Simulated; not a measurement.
# BAs (F-43m): zone-centre modes under pressure, part 3 of 3

Wanted: Grüneisen parameters and pressure coefficients of the modes of BAs (F-43m).

DFT PBE, scalar-relativistic, plane waves, PAW; PAW set soft_1.

So far, mean static dielectric tensor (ions relaxed, fixed cell): step 4 (zone-centre response at rest) 9.94; step 6 (volume ratio 1.06) 10.2.

## Step 7: Ground state of a member: 0.9 times the volume at rest

The cell is set to 0.9 times the volume at rest; symmetry leaves nothing else free, so this is a single point.

input.yaml reads:

```yaml
crystal:
  lattice:
    - [0.0, 2.3216775765, 2.3216775765]
    - [2.3216775765, 0.0, 2.3216775765]
    - [2.3216775765, 2.3216775765, 0.0]
  atoms:
    - { symbol: B, position: [0.0, 0.0, 0.0] }
    - { symbol: As, position: [0.75, 0.75, 0.75] }
kpoints:
  mp_grid: { grid: [12, 12, 12] }
hamiltonian:
  xc: pbe
  pseudopotentials: { kind: paw, paw: { folder: soft_1 } }
scf:
  occupations: { method: gaussian, width: 0.02 }
output:
  forces: true
  stress: true
  eigenvalues: true
```

The run is started by

```
> dft run input.yaml --threads 4 --pin off --max-ram 10240MiB --backend cpu --events-out ev --progress --plain --runs-dir out
```

Numbers of over 12 decimals in the logs are rounded to 6 here.

The log of the run:

```text
[...]
Crystal: 2 atoms, lattice volume = 25.029 Å³
Basis set: ecut = 420 eV, 531 PW (Γ), exchange–correlation on 48×48×48 points (8 copies of the dense FFT grid, shifted against one another)
Bands: 13, of which v1, the nominal top of the filled ones, is band 9 counted from 1 (8 counted from 0)
Symmetry: 24 space group operations
[...]
k-points: 72 of 1728 (time reversal used)
[...]
--- Band table (eV; the first three rows and the last of 72) ---
  k-point 0: bands = [... 5 lower, -4.1328, 12.0738, 12.0738, 12.0738, 15.4660, 15.4660, 15.4660, 17.8460]
  k-point 1: bands = [... 5 lower, -4.0097, 10.9943, 11.8328, 11.8328, 15.7301, 15.7819, 15.7819, 18.3499]
  k-point 2: bands = [... 5 lower, -3.6435, 8.9682, 11.3288, 11.3288, 15.7589, 16.4275, 16.4275, 19.4958]
  k-point 71: bands = [... 5 lower, 0.7063, 3.6243, 6.0541, 6.3690, 17.3546, 18.4945, 19.0787, 19.6536]
[key lines of the parts left out:]
SCF converged after 7 iterations
Free energy (F): -5011.975542 eV
Fermi energy:    12.623297 eV
P = ⅓ Tr σ = 17.1638 GPa (171.638 kbar)
```

It took 0.99 s on 4 threads of Arm Neoverse V1, shared host; peak memory 0.31 GiB; 3.3 s of CPU time.

This step gave:

```yaml
pressure: 17.16 GPa
gap_on_the_k_mesh: 1.099 eV
volume_per_atom: 12.51 Å³
```

The forces vanish by symmetry, at a pressure of 17.16 GPa.

## Step 8: Modes of this member: 0.9 times the volume at rest

The zone-centre modes follow for 0.9 times the volume at rest, with the response to a field.

input.yaml, as its differences from that of step 7:

```diff
@@ -14,6 +14,8 @@
 scf:
-  occupations: { method: gaussian, width: 0.02 }
+  occupations: { method: fixed }
 output:
-  forces: true
-  stress: true
   eigenvalues: true
+phonons:
+  method: dfpt
+  dielectric: true
+  rigid_motions: translations
```

The log of the run:

```text
[...]
Crystal: 2 atoms, lattice volume = 25.029 Å³
Basis set: ecut = 420 eV, 531 PW (Γ), exchange–correlation on 48×48×48 points (8 copies of the dense FFT grid, shifted against one another)
Bands: 13, of which v1, the nominal top of the filled ones, is band 9 counted from 1 (8 counted from 0)
Symmetry: 24 space group operations
k-points: 280 of 1728 (irreducible under 4 space group operations, time reversal used)
[...]
optical modes at Γ + LO–TO along q̂ = [1.0000, 0.0000, 0.0000]:
      ω (cm⁻¹)  modes    IR ((D/Å)²/amu)
[...]
optical modes at Γ + LO–TO along q̂ = [0.0000, 1.0000, 0.0000]:
      ω (cm⁻¹)  modes    IR ((D/Å)²/amu)
        751.93      2             2.7158
        760.00      1             1.3579
  optical modes at Γ + LO–TO along q̂ = [0.0000, 0.0000, 1.0000]:
      ω (cm⁻¹)  modes    IR ((D/Å)²/amu)
        751.93      2             2.7158
        760.00      1             1.3579
[key lines of the parts left out:]
SCF converged after 9 iterations
Free energy (F): -5011.975542 eV
Fermi energy:    12.073799 eV
```

Wall time 25 s (4 threads); peak memory 0.66 GiB.

Numbers from this step:

```yaml
sum_rule_residual_before_enforcement: 2.29e-5 eV/Å²
miss_of_the_charge_sum_rule: 5.75e-5 e
estimated_error_of_the_dielectric_tensor: 0.02713
estimated_error_of_the_born_charges: 0.01542 e
highest_optical_mode_at_the_zone_centre_no_lo_to_term: 751.9 cm⁻¹
lowest_optical_zone_centre_mode: 751.9 cm⁻¹
mean_high_frequency_dielectric_constant: 9.484
largest_born_charge_third_of_the_trace: -0.7457 e
mean_static_dielectric_constant: 9.689
top_of_the_zone_centre_spectrum_with_the_field: 760 cm⁻¹
```

Without the LO-TO term. Patterns of degenerate modes are one choice out of their space. Modes at Γ, with each element's share of the kinetic energy:

| mode | frequency (cm⁻¹) | symmetry | B % | As % |
| --- | --- | --- | --- | --- |
| 1 | 0.0 | acoustic | 13 | 87 |
| 2 | 0.0 | acoustic | 13 | 87 |
| 3 | 0.0 | acoustic | 13 | 87 |
| 4 | 751.9 | T2 | 87 | 13 |
| 5 | 751.9 | T2 | 87 | 13 |
| 6 | 751.9 | T2 | 87 | 13 |

Transverse modes. Infrared lines, with heights relative to the strongest:

| position (cm⁻¹) | label | relative intensity |
| --- | --- | --- |
| 752 | T2 | 100 |

The optical mode without the LO-TO term lies at 751.9 cm⁻¹.

For the mean static dielectric tensor (ions relaxed, fixed cell), step 4 gave 9.94; this run, with volume ratio 0.9, gives 9.69 (-3 %).

## Step 9: The series together

The members are set side by side, also those not shown above.

Each row is one cell with its response, relaxed at fixed volume as far as symmetry leaves anything free; energies are extrapolated to zero smearing, and E0 is that at rest; shape and atoms are relaxed in each cell where symmetry leaves them free. State of the crystal along the series:

| volume ratio | V (Å³/atom) | pressure (GPa) | E - E0 (meV/atom) | gap on mesh (eV) | ε∞ | ε0 | largest Born charge in size, a third of the trace (e) | top mode with the field, highest of q along x, y and z (cm⁻¹) |
| --- | --- | --- | --- | --- | --- | --- | --- | --- |
| 0.9 | 12.51 | 17.16 | 68.14 | 1.099 | 9.484 | 9.689 | 0.7457 | 760 |
| 0.92 | 12.79 | 12.99 | 42.03 | 1.124 | 9.548 | 9.724 | 0.6827 | 742.5 |
| 0.94 | 13.07 | 9.227 | 22.8 | 1.148 | 9.617 | 9.765 | 0.6207 | 725.8 |
| 0.96 | 13.35 | 5.831 | 9.78 | 1.17 | 9.692 | 9.815 | 0.5599 | 709.8 |
| 0.98 | 13.63 | 2.766 | 2.368 | 1.192 | 9.772 | 9.872 | 0.5001 | 694.6 |
| 0.99 | 13.77 | 1.348 | 0.585 | 1.203 | 9.815 | 9.904 | 0.4706 | 687.2 |
| 1 | 13.9 | -5.96e-5 | 0 | 1.213 | 9.859 | 9.938 | 0.4412 | 679.9 |
| 1.02 | 14.18 | -2.496 | 2.208 | 1.233 | 9.951 | 10.01 | 0.3834 | 665.9 |
| 1.04 | 14.46 | -4.747 | 8.528 | 1.252 | 10.05 | 10.1 | 0.3263 | 652.5 |
| 1.06 | 14.74 | -6.777 | 18.56 | 1.27 | 10.16 | 10.19 | 0.2701 | 639.6 |

Without the LO-TO term; each mode is tracked from rest by its pattern, and modes that stay within 0.3 cm⁻¹ of each other stand once; shape and atoms are relaxed in each cell where symmetry leaves them free. Optical modes along the series:

| V (Å³/atom) | mode 4 T2 (cm⁻¹) |
| --- | --- |
| 12.51 | 751.9 |
| 12.79 | 735.8 |
| 13.07 | 720.3 |
| 13.35 | 705.4 |
| 13.63 | 691 |
| 13.77 | 684 |
| 13.9 | 677.2 |
| 14.18 | 663.9 |
| 14.46 | 651 |
| 14.74 | 638.6 |

From cubic fits (parabolas where under five rows exist) of ln ω and P against ln V through the rows within about 4 % of rest: γ = −d ln ω / d ln V and dω/dP = γ ω / B. Slopes at rest:

| mode | fitted frequency at rest (cm⁻¹) | Grüneisen parameter γ | dω/dP (cm⁻¹/GPa) |
| --- | --- | --- | --- |
| mode 4 T2 | 677.2 | 1 | 5.17 |
| longitudinal mode | 679.9 | 1.05 | 5.45 |

## Step 10: Results

```
members                                                          : 10
highest optical mode at the zone centre (no LO-TO term), at rest : 677.2 cm⁻¹
bulk modulus at rest                                             : 131 GPa
mode 4 T2, γ                                                     : 1.00
longitudinal mode, γ                                             : 1.05
```

What this shows: The series spans -6.8 to 17.2 GPa, and the slope at rest gives a bulk modulus of 131 GPa. The transverse optical mode has γ = 1.00 and moves by 5.2 cm⁻¹ for each GPa, the longitudinal one has γ = 1.05 and moves by 5.5. ε∞ is 9.86 at rest, with d ln ε∞ / d ln V = 0.45. One k mesh and one cutoff serve the ground states and modes of all volumes; the field response picks its own mesh. These are harmonic frequencies at zero temperature: anharmonic shifts, linewidths and thermal expansion are left out. Only the zone centre was solved, so an instability at another wavevector cannot show here.

[Logs are printed without paths, hosts, clocks, repeated set-up lines and the standing remarks that a program may print on its own settings, such as how far it seeks lower states.]

[Hosts, paths, dates, database ids (printed as entryN), source tags and the programs' standing remarks are cut or masked in the printed files.]
